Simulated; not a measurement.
# The ZnS/CdS superlattice along [001]: levels across the interface

Wanted: how the levels line up in the ZnS/CdS superlattice along [001]. Spin–orbit coupling is left out of the bands throughout.

Main program and level: unnamed code; DFT, LDA, plane-wave PAW, scalar-relativistic; PAW set soft_1.

## (1) Starting point

The cell holds 16 atoms: 4 Zn, 8 S and 4 Cd. Its edges and angles: a = 4.049 Å, b = 4.049 Å, c = 22.002 Å, α = 90.0°, β = 90.0°, γ = 90.0°. It derives from ZnS and CdS. How the cell was made: superlattice; lower half ZnS; upper half CdS; 8 atomic planes a side; in-plane lattice 5.7258 Å as the cubic edge; in-plane lattice (Å): 5.7258. The structure's axis is c.

## (2) Relaxation

Atoms near a foreign or missing neighbour move off the ideal sites, so they are relaxed first.

File input.yaml:

```yaml
crystal:
  lattice:
    - [4.0487166524, 0.0, 0.0]
    - [0.0, 4.0487166524, 0.0]
    - [0.0, 0.0, 22.0021]
  atoms:
    - { symbol: Zn, position: [0.0, 0.0, 0.0] }
    - { symbol: S, position: [0.5, 0.0, 0.0573817386] }
    - { symbol: Zn, position: [0.5, 0.5, 0.1147634771] }
    - { symbol: S, position: [0.0, 0.5, 0.1721452157] }
    - { symbol: Zn, position: [0.0, 0.0, 0.2295269542] }
    - { symbol: S, position: [0.5, 0.0, 0.2869086928] }
    - { symbol: Zn, position: [0.5, 0.5, 0.3442904314] }
    - { symbol: S, position: [0.0, 0.5, 0.4016721699] }
    - { symbol: Cd, position: [0.0, 0.0, 0.4590539085] }
    - { symbol: S, position: [0.5, 0.0, 0.5266721699] }
    - { symbol: Cd, position: [0.5, 0.5, 0.5942904314] }
    - { symbol: S, position: [0.0, 0.5, 0.6619086928] }
    - { symbol: Cd, position: [0.0, 0.0, 0.7295269542] }
    - { symbol: S, position: [0.5, 0.0, 0.7971452157] }
    - { symbol: Cd, position: [0.5, 0.5, 0.8647634771] }
    - { symbol: S, position: [0.0, 0.5, 0.9323817386] }
kpoints:
  mp_grid: { grid: [6, 6, 2] }
scf:
  occupations: { method: fermi_dirac, width: 0.02 }
  n_extra_bands: 16
hamiltonian:
  xc: lda
  pseudopotentials: { kind: paw, paw: { folder: soft_1 }, xc_functional: pbe }
output:
  forces: true
relax:
  f_tol: 0.03
  max_steps: 40
  cell: { fix: [a, b, angles] }
```

Launch:

```
$ dft run input.yaml --threads 4 --pin off --max-ram 11264MiB --backend cpu --events-out ev --progress --plain --runs-dir out
```

Numbers of over 12 decimals in the logs are rounded to 6 here.

Log:

```text
scf.n_extra_bands = 16 over 88 filled bands (N_el = 176.0): the run solves 104 bands
Engine: dft, x86_64-unknown-linux-gnu
Pseudopotentials: kind: paw
Pseudopotential: Zn, paw, valence charge 12, recommended cutoff 420 eV (normal), soft_1/Zn.paw
Pseudopotential: S, paw, valence charge 6, recommended cutoff 420 eV (normal), soft_1/S.paw
Pseudopotential: Cd, paw, valence charge 20, recommended cutoff 420 eV (normal), soft_1/Cd.paw
Functional definition: SPW92
  exchange = slater_x
  correlation = pw_c
Crystal: 16 atoms, lattice volume = 360.661 Å³
Basis set: ecut = 420 eV, 7081 PW (Γ)
Bands: 104, of which v1, the nominal top of the filled ones, is band 88 counted from 1 (87 counted from 0)
Symmetry: 4 space group operations
Space group: Pmm2 (ITA 25), of the structure as read, at distance tolerance 7.1e-5 Å
k-points: 32 of 72
Non-local potential: Zn, projectors of the file, l = 0: 2, l = 1: 2, l = 2: 3, l = 3: 1
Non-local potential: S, projectors of the file, l = 0: 2, l = 1: 2, l = 2: 1
Non-local potential: Cd, projectors of the file, l = 0: 3, l = 1: 2, l = 2: 2, l = 3: 1
PAW form: soft (Blöchl's): semilocal exchange-correlation on the pseudo side does not see the compensation charge
PAW frozen core: Zn, regenerated for the run's functional, and the local potential with it (the file was generated under x = pbe(κ = 0.804, μ = 0.219515), c = pbe(β = 0.066725))
PAW frozen core: S, regenerated for the run's functional, and the local potential with it (the file was generated under x = pbe(κ = 0.804, μ = 0.219515), c = pbe(β = 0.066725))
PAW frozen core: Cd, regenerated for the run's functional, and the local potential with it (the file was generated under x = pbe(κ = 0.804, μ = 0.219515), c = pbe(β = 0.066725))
PAW one-centre angular grid: Zn, 590 points (default); XC on 64 Gauss nodes
PAW one-centre angular grid: S, 110 points (default); XC on 64 Gauss nodes
PAW one-centre angular grid: Cd, 590 points (default); XC on 64 Gauss nodes
Initial density: superposition of atomic densities (chi_scale 0.1, normalization cell, long waves 69 % of neutral atoms (reshape's long-wave potential 1.69 eV rms, cloud 2.49 Å wide))
Initial wavefunctions: pseudopotential atomic-orbital guess
Functional: x = slater, c = lda
SCF iter   1: F=—  HF=-52424.493130 eV  |F-HF|=—  |Δ(HF+E_count)|=         —  Δρ=2.86e-2  dr2=3.50e0  ethr=3.10e-3  ⟨swp⟩=6.8  Hψ=14087  notcnv=0  defer=68
preconditioner: auto → Resta (q_TF=auto, 2.421 Å⁻¹)  ε∞=5.8  [insulator: Δε(μ)=0.964 eV  Ē_g=10.766 eV  σ=0.020 eV  W_gap=1.00  n_scr=96 (ndim 8)  ℏωp=23.5 eV  f_vac=0.022  D(μ)=0.00/eV (n_scr^D=0)  ε∞_Penn≈5.8]
SCF iter   2: F=—  HF=-52423.745666 eV  |F-HF|=—  |Δ(HF+E_count)|=   7.47e-1  Δρ=1.32e-2  dr2=7.64e-1  ethr=1.99e-3  ⟨swp⟩=2.1  Hψ=5729  notcnv=0  defer=278
SCF iter   3: F=—  HF=-52423.618143 eV  |F-HF|=—  |Δ(HF+E_count)|=   1.28e-1  Δρ=6.26e-3  dr2=9.75e-2  ethr=4.34e-4  ⟨swp⟩=2.9  Hψ=5713  notcnv=0  defer=288
SCF iter   4: F=—  HF=-52423.593721 eV  |F-HF|=—  |Δ(HF+E_count)|=   2.44e-2  Δρ=3.00e-3  dr2=2.21e-2  ethr=5.54e-5  ⟨swp⟩=2.8  Hψ=4835  notcnv=0  defer=288
SCF iter   5: F=—  HF=-52423.587847 eV  |F-HF|=—  |Δ(HF+E_count)|=   5.87e-3  Δρ=7.57e-4  dr2=2.49e-3  ethr=1.26e-5  ⟨swp⟩=2.0  Hψ=5418  notcnv=0  defer=292
SCF iter   6: F=—  HF=-52423.588263 eV  |F-HF|=—  |Δ(HF+E_count)|=   4.16e-4  Δρ=2.56e-4  dr2=2.37e-4  ethr=1.41e-6  ⟨swp⟩=2.4  Hψ=5308  notcnv=0  defer=292
SCF iter   7: F=—  HF=-52423.588368 eV  |F-HF|=—  |Δ(HF+E_count)|=   1.05e-4  Δρ=1.11e-4  dr2=3.32e-5  ethr=1.34e-7  ⟨swp⟩=2.0  Hψ=5158  notcnv=0  defer=292
SCF iter   8: F=—  HF=-52423.588513 eV  |F-HF|=—  |Δ(HF+E_count)|=   1.45e-4  Δρ=7.73e-5  dr2=1.17e-5  ethr=1.89e-8  ⟨swp⟩=2.0  Hψ=5451  notcnv=0  defer=292
SCF iter   9: F=—  HF=-52423.588508 eV  |F-HF|=—  |Δ(HF+E_count)|=   5.11e-6  Δρ=1.23e-5  dr2=4.84e-7  ethr=6.65e-9  ⟨swp⟩=2.0  Hψ=4405  notcnv=0  defer=292
SCF iter  10: F=—  HF=-52423.588508 eV  |F-HF|=—  |Δ(HF+E_count)|=   1.92e-7  Δρ=6.84e-6  dr2=1.25e-7  ethr=5.68e-11  ⟨swp⟩=5.1  Hψ=13304  notcnv=0
SCF iter  11: F=-52423.588508 eV  HF=-52423.588508 eV  |F-HF|=2.54e-8  |Δ(HF+E_count)|=   6.13e-8  Δρ=3.89e-6  dr2=4.19e-8  ethr=5.68e-11  ⟨swp⟩=4.1  Hψ=11138  notcnv=0
SCF 1 converged in 11 iterations: F = -52423.588508 eV  dr2 = 4.19e-8
  greatest PAW one-centre occupation: 1.001 electrons in one spin orbital (limit 2), on the Cd atom at site 8 (counted from 0), in its partial waves of l = 0
relax step   1: F+E_penalty+E_count = -52423.58850842 eV  Δ(F+E_penalty+E_count) = +0.000e0 eV  max|allowed force component| = 1.368e0 eV/Å  Δτ_max = 0.0000 Å  P = -3.999 GPa  Ω = 360.661 Å³  fix = [a, b, alpha, beta, gamma]  reactions: a -4.903, b -4.041 GPa  (11 SCF iters, dr2 threshold 1.00e-7 eV, accepted)
Crystal: 16 atoms, lattice volume = 349.042 Å³
Basis set: ecut = 420 eV, 6839 PW (Γ)
Initial density: handed on by an earlier stage of this run
Initial wavefunctions: those handed on with the density
iter 1 solved again at ethr=4.91e-5 eV; its pass at ethr=3.10e-3 eV (dr2=8.64e-2 eV) is discarded
SCF iter   1: F=—  HF=-52424.050373 eV  |F-HF|=—  |Δ(HF+E_count)|=         —  Δρ=7.68e-3  dr2=8.92e-2  ethr=4.91e-5  ⟨swp⟩=5.3  Hψ=19065  notcnv=0  defer=5
preconditioner: auto → Resta (q_TF=auto, 2.434 Å⁻¹)  ε∞=6.0  [insulator: Δε(μ)=1.212 eV  Ē_g=10.667 eV  σ=0.020 eV  W_gap=1.00  n_scr=96 (ndim 8)  ℏωp=23.9 eV  f_vac=0.055  D(μ)=0.00/eV (n_scr^D=0)  ε∞_Penn≈6.0]
SCF iter   2: F=—  HF=-52424.036345 eV  |F-HF|=—  |Δ(HF+E_count)|=   1.40e-2  Δρ=4.23e-3  dr2=2.92e-2  ethr=4.91e-5  ⟨swp⟩=2.3  Hψ=3863  notcnv=0  defer=20
SCF iter   3: F=—  HF=-52424.033130 eV  |F-HF|=—  |Δ(HF+E_count)|=   3.22e-3  Δρ=1.24e-3  dr2=3.53e-3  ethr=1.66e-5  ⟨swp⟩=3.5  Hψ=6130  notcnv=0  defer=19
SCF iter   4: F=—  HF=-52424.031682 eV  |F-HF|=—  |Δ(HF+E_count)|=   1.45e-3  Δρ=4.36e-4  dr2=8.63e-4  ethr=2.01e-6  ⟨swp⟩=2.2  Hψ=5467  notcnv=0  defer=30
SCF iter   5: F=—  HF=-52424.031690 eV  |F-HF|=—  |Δ(HF+E_count)|=   7.80e-6  Δρ=1.26e-4  dr2=7.06e-5  ethr=4.90e-7  ⟨swp⟩=2.0  Hψ=5518  notcnv=0  defer=40
SCF iter   6: F=—  HF=-52424.031683 eV  |F-HF|=—  |Δ(HF+E_count)|=   7.25e-6  Δρ=5.16e-5  dr2=1.13e-5  ethr=4.01e-8  ⟨swp⟩=2.1  Hψ=5749  notcnv=0  defer=40
SCF iter   7: F=—  HF=-52424.031683 eV  |F-HF|=—  |Δ(HF+E_count)|=   5.22e-7  Δρ=3.01e-5  dr2=2.66e-6  ethr=6.45e-9  ⟨swp⟩=2.0  Hψ=5854  notcnv=0  defer=40
SCF iter   8: F=-52424.031683 eV  HF=-52424.031683 eV  |F-HF|=3.88e-7  |Δ(HF+E_count)|=   5.02e-7  Δρ=1.18e-5  dr2=3.05e-7  ethr=9.09e-10  ⟨swp⟩=5.0  Hψ=13019  notcnv=0
SCF 2 converged in 8 iterations: F = -52424.031683 eV  dr2 = 3.05e-7
[...]
SCF iter   2: F=—  HF=-52424.061931 eV  |F-HF|=—  |Δ(HF+E_count)|=   1.19e-3  Δρ=1.31e-3  dr2=2.77e-3  ethr=4.88e-6  ⟨swp⟩=1.3  Hψ=3539  notcnv=0  defer=3
SCF iter   3: F=—  HF=-52424.061833 eV  |F-HF|=—  |Δ(HF+E_count)|=   9.82e-5  Δρ=4.88e-4  dr2=4.57e-4  ethr=1.57e-6  ⟨swp⟩=2.1  Hψ=5547  notcnv=0  defer=2
SCF iter   4: F=—  HF=-52424.061748 eV  |F-HF|=—  |Δ(HF+E_count)|=   8.45e-5  Δρ=1.39e-4  dr2=8.35e-5  ethr=2.60e-7  ⟨swp⟩=2.1  Hψ=4736  notcnv=0  defer=2
SCF iter   5: F=—  HF=-52424.061732 eV  |F-HF|=—  |Δ(HF+E_count)|=   1.64e-5  Δρ=4.05e-5  dr2=6.14e-6  ethr=4.74e-8  ⟨swp⟩=2.0  Hψ=5351  notcnv=0  defer=2
SCF iter   6: F=-52424.061731 eV  HF=-52424.061731 eV  |F-HF|=2.10e-7  |Δ(HF+E_count)|=   8.43e-7  Δρ=1.62e-5  dr2=9.10e-7  ethr=9.09e-10  ⟨swp⟩=5.0  Hψ=12408  notcnv=0
SCF 3 converged in 6 iterations: F = -52424.061731 eV  dr2 = 9.10e-7
relax step   3: F+E_penalty+E_count = -52424.06173101 eV  Δ(F+E_penalty+E_count) = -3.005e-2 eV  max|allowed force component| = 4.470e-2 eV/Å  Δτ_max = 0.0725 Å  P = -1.798 GPa  Ω = 345.100 Å³  energy of the carried Pulay correction = +3.610e-3 eV  fix = [a, b, alpha, beta, gamma]  reactions: a -2.747, b -2.671 GPa  (6 SCF iters, dr2 threshold 1.60e-6 eV, accepted)
[...]
relax step   4: F+E_penalty+E_count = -52424.06194562 eV  Δ(F+E_penalty+E_count) = -2.146e-4 eV  max|allowed force component| = 3.829e-3 eV/Å  Δτ_max = 0.0065 Å  P = -1.823 GPa  Ω = 345.236 Å³  energy of the carried Pulay correction = +3.578e-3 eV  fix = [a, b, alpha, beta, gamma]  reactions: a -2.739, b -2.725 GPa  (5 SCF iters, dr2 threshold 1.25e-7 eV, accepted)
Initial wavefunctions: pseudopotential atomic-orbital guess (no wavefunctions were taken with the density)
iter 1 solved again at ethr=1.32e-7 eV; its pass at ethr=3.10e-3 eV (dr2=2.32e-4 eV) is discarded
SCF iter   1: F=—  HF=-52424.058196 eV  |F-HF|=—  |Δ(HF+E_count)|=         —  Δρ=8.49e-5  dr2=5.36e-6  ethr=1.32e-7  ⟨swp⟩=6.7  Hψ=26310  notcnv=0  defer=4
preconditioner: auto → Resta (q_TF=auto, 2.439 Å⁻¹)  ε∞=6.0  [insulator: Δε(μ)=1.193 eV  Ē_g=10.700 eV  σ=0.020 eV  W_gap=1.00  n_scr=96 (ndim 8)  ℏωp=24.0 eV  f_vac=0.056  D(μ)=0.00/eV (n_scr^D=0)  ε∞_Penn≈6.0]
SCF iter   2: F=—  HF=-52424.058507 eV  |F-HF|=—  |Δ(HF+E_count)|=   3.11e-4  Δρ=8.10e-5  dr2=9.22e-6  ethr=3.05e-9  ⟨swp⟩=2.8  Hψ=6107  notcnv=0  defer=4
SCF iter   3: F=—  HF=-52424.058506 eV  |F-HF|=—  |Δ(HF+E_count)|=   2.83e-7  Δρ=1.46e-5  dr2=1.46e-7  ethr=3.05e-9  ⟨swp⟩=2.0  Hψ=4682  notcnv=0  defer=4
SCF iter   4: F=—  HF=-52424.058506 eV  |F-HF|=—  |Δ(HF+E_count)|=   8.78e-7  Δρ=4.01e-6  dr2=2.41e-8  ethr=8.31e-11  ⟨swp⟩=2.2  Hψ=5597  notcnv=0  defer=4
SCF iter   5: F=—  HF=-52424.058506 eV  |F-HF|=—  |Δ(HF+E_count)|=   4.44e-8  Δρ=2.42e-6  dr2=7.74e-9  ethr=1.37e-11  ⟨swp⟩=2.0  Hψ=5967  notcnv=0  defer=4
SCF iter   6: F=—  HF=-52424.058506 eV  |F-HF|=—  |Δ(HF+E_count)|=   8.96e-9  Δρ=4.53e-7  dr2=3.97e-10  ethr=4.40e-12  ⟨swp⟩=2.0  Hψ=5425  notcnv=0  defer=4
SCF iter   7: F=-52424.058506 eV  HF=-52424.058506 eV  |F-HF|=2.91e-11  |Δ(HF+E_count)|=  5.82e-11  Δρ=9.54e-8  dr2=4.68e-11  ethr=1.00e-12  ⟨swp⟩=5.0  Hψ=12456  notcnv=0
SCF 5 converged in 7 iterations: F = -52424.058506 eV  dr2 = 4.68e-11
relax step   5: F+E_penalty+E_count = -52424.05850567 eV  Δ(F+E_penalty+E_count) = +3.440e-3 eV  max|allowed force component| = 3.824e-3 eV/Å  Δτ_max = 0.0000 Å  P = -1.824 GPa  Ω = 345.236 Å³  fix = [a, b, alpha, beta, gamma]  reactions: a -2.738, b -2.724 GPa  stress off target by 9.12e-3 GPa on what of the cell is left free  SCF on the basis re-selected at this cell (its energy is not comparable with the rows above)  (7 SCF iters)
basis re-selected at this cell: Δ(F+E_penalty+E_count) = +3.440e-3 eV, ΔP = -0.001 GPa vs the last step (what re-selecting the basis moved, of the pressure what is left beyond the Pulay correction that the steps carried, after the strain that the cell walked since its last selection, with what the two solves' SCF thresholds leave and, on support functions, any second-order correction that the steps lacked; it is no measure of the basis error at this ecutwfc). The dense FFT grid was sized anew with the basis: this SCF ran on 30×30×144 points, the steps before it on 30×30×150, so part of this shift can come from that change (see relax.cell in the input reference). [rest of the remark cut]
SCF converged after 7 iterations
Free energy (F): -52424.058506 eV
Harris-Foulkes:  -52424.058506 eV  (|F-HF|=2.91e-11)
Internal energy: -52424.058506 eV  (E = F + TS)
E sigma→0 (E₀):  -52424.058506 eV
Fermi energy:    7.244717 eV
--- Per-component energies (eV) ---
  E_band       = -2007.878970
  E_kinetic    = 3205.794841
  E_local      = -26013.877468  (includes V_loc(G=0)·N_el)
  E_nonlocal   = 4081.900060
  E_hartree    = 11188.009254
  E_xc         = -1640.756743
  E_vxc        = -1656.544457  (∫ρ·V_xc dr)
  E_paw        = -27766.440051  (= ΣΔE_a)
  E_vpaw       = -4001.170496  (= ΣTr[D̂ρ^β])
  E_aug_tail   = 0.000123  (compensation charges beyond the density's cutoff)
  E_ewald      = -15489.208954
  E_core_change = 10.520433  (= ΣΔE_core)
  E_smearing   = -0.000000  (= −TS)
  E_closure    = 0.000000  (closes the sum)
  Σ components = -52424.058506   (vs F -52424.058506, Δ=0.00e0)
--- Forces (eV/Å), atoms counted from 1 ---
  atom   1  Zn    -0.00000000     0.00000000     0.00171986
  atom   2  S      0.00000000    -0.00000000    -0.00259363
  atom   3  Zn    -0.00000000     0.00000000     0.00308892
  atom   4  S      0.00000000    -0.00000000    -0.00217302
  atom   5  Zn    -0.00000000     0.00000000     0.00313464
  atom   6  S     -0.00000000     0.00000000     0.00046920
  atom   7  Zn     0.00000000    -0.00000000    -0.00292643
  atom   8  S     -0.00000000     0.00000000     0.00188584
  atom   9  Cd     0.00000000    -0.00000000    -0.00083668
  atom  10  S      0.00000000    -0.00000000    -0.00110373
  atom  11  Cd    -0.00000000     0.00000000     0.00270265
  atom  12  S      0.00000000    -0.00000000    -0.00291280
  atom  13  Cd    -0.00000000     0.00000000     0.00328844
  atom  14  S      0.00000000    -0.00000000    -0.00382446
  atom  15  Cd    -0.00000000     0.00000000     0.00325026
  atom  16  S      0.00000000    -0.00000000    -0.00318351
  max |Σ_I F_I| component: 1.44e-5 eV/Å
--- Stress (GPa, compression-positive) ---
       -2.737881       0.000000       0.000000
        0.000000      -2.724243      -0.000000
        0.000000      -0.000000      -0.009118
  P = ⅓ Tr σ = -1.8237 GPa (-18.237 kbar)
--- Relaxed structure (4 steps of the walk, 4 accepted, 1 SCFs on fresh bases) ---
  F+E_penalty+E_count = -52424.05850567 eV   max|allowed force component| = 3.824e-3 eV/Å   (the final SCF, on the basis selected at the relaxed cell)
  cell:  # Å, volume = 345.2357 Å³
    - [4.0487166524, 0, 0]
    - [0, 4.0487166524, 0]
    - [0, 0, 21.061092]
  atoms:
    - { symbol: Zn, position: [-1.297378104975597e-18, 0, -0.00143357] }
    - { symbol: S, position: [0.500000, 0, 0.054733] }
    - { symbol: Zn, position: [0.500000, 0.500000, 0.110827] }
    - { symbol: S, position: [-4.6383046322661104e-18, 0.500000, 0.167020] }
    - { symbol: Zn, position: [-5.7519303045748084e-18, 0, 0.223171] }
    - { symbol: S, position: [0.500000, 0, 0.279320] }
    - { symbol: Zn, position: [0.500000, 0.500000, 0.335493] }
    - { symbol: S, position: [-9.436687975301235e-18, 0.500000, 0.391245] }
    - { symbol: Cd, position: [1.1848681479806569e-18, 0.0, 0.460363] }
    - { symbol: S, position: [0.500000, 0.0, 0.529259] }
    - { symbol: Cd, position: [0.500000, 0.500000, 0.598135] }
    - { symbol: S, position: [4.6461847807739894e-18, 0.500000, 0.667043] }
    - { symbol: Cd, position: [5.774278368433686e-18, 0.0, 0.735907] }
    - { symbol: S, position: [0.500000, 0.0, 0.804827] }
    - { symbol: Cd, position: [0.500000, 0.500000, 0.873693] }
    - { symbol: S, position: [9.454815182275956e-18, 0.500000, 0.942829] }
```

The job ended after 2 min (4 threads of AMD EPYC 7B13 (Zen 3), shared host; peak memory 1.5 GiB).

Relaxation path:

| step | energy less that of the first step (eV) | largest force component (eV/Å) | pressure (GPa) | volume (Å³) |
| --- | --- | --- | --- | --- |
| 1 | 0.0000 | 1.3680 | -4.00 | 360.66 |
| 2 | -0.4432 | 0.3854 | -2.45 | 349.04 |
| 3 | -0.4732 | 0.0447 | -1.80 | 345.10 |
| 4 | -0.4734 | 0.0038 | -1.82 | 345.24 |
| 5* | -0.4700 | 0.0038 | -1.82 | 345.24 |

Relaxation steps marked * repeat the geometry before them on a plane-wave basis chosen anew for their cell, so energy and pressure can jump there.

The run keeps the 4 symmetry operations that it works with, so distortions that break them were not tested.

```csv
cell as run,before,after,change
a (Å),4.049,4.049,+0.0 %
b (Å),4.049,4.049,+0.0 %
c (Å),22.002,21.061,-4.3 %
volume (Å³/atom),22.54,21.58,-4.3 %
```

The atoms that moved most (Å, as changes of fractional coordinates times the final cell):

| atom | dx | dy | dz | length |
| --- | --- | --- | --- | --- |
| S16 | 0.000 | 0.000 | 0.220 | 0.220 |
| S8 | 0.000 | 0.000 | -0.220 | 0.220 |
| Cd15 | 0.000 | 0.000 | 0.188 | 0.188 |
| Zn7 | 0.000 | 0.000 | -0.185 | 0.185 |
| S14 | 0.000 | 0.000 | 0.162 | 0.162 |
| S6 | 0.000 | 0.000 | -0.160 | 0.160 |
| Cd13 | 0.000 | 0.000 | 0.134 | 0.134 |
| Zn5 | 0.000 | 0.000 | -0.134 | 0.134 |

This step gave:

* free energy: -52424.0585 eV
* Fermi energy: 7.245 eV
* gap by band count: 1.193 eV
* symmetry operations: 4
* pressure: -1.824 GPa

The relaxation ends with a largest force component of 0.0038 eV/Å.

[end of part 1 of 4]

[Logs are printed without paths, hosts, clocks, repeated set-up lines and the standing remarks that a program may print on its own settings, such as how far it seeks lower states.]

[Hosts, paths, dates, database ids (printed as entryN), source tags and the programs' standing remarks are cut or masked in the printed files.]

[Maps of the electrostatic potential energy from the program leave out the sawtooth potential of an applied field or a dipole correction, so their vacuum need not be flat; work functions include it.]
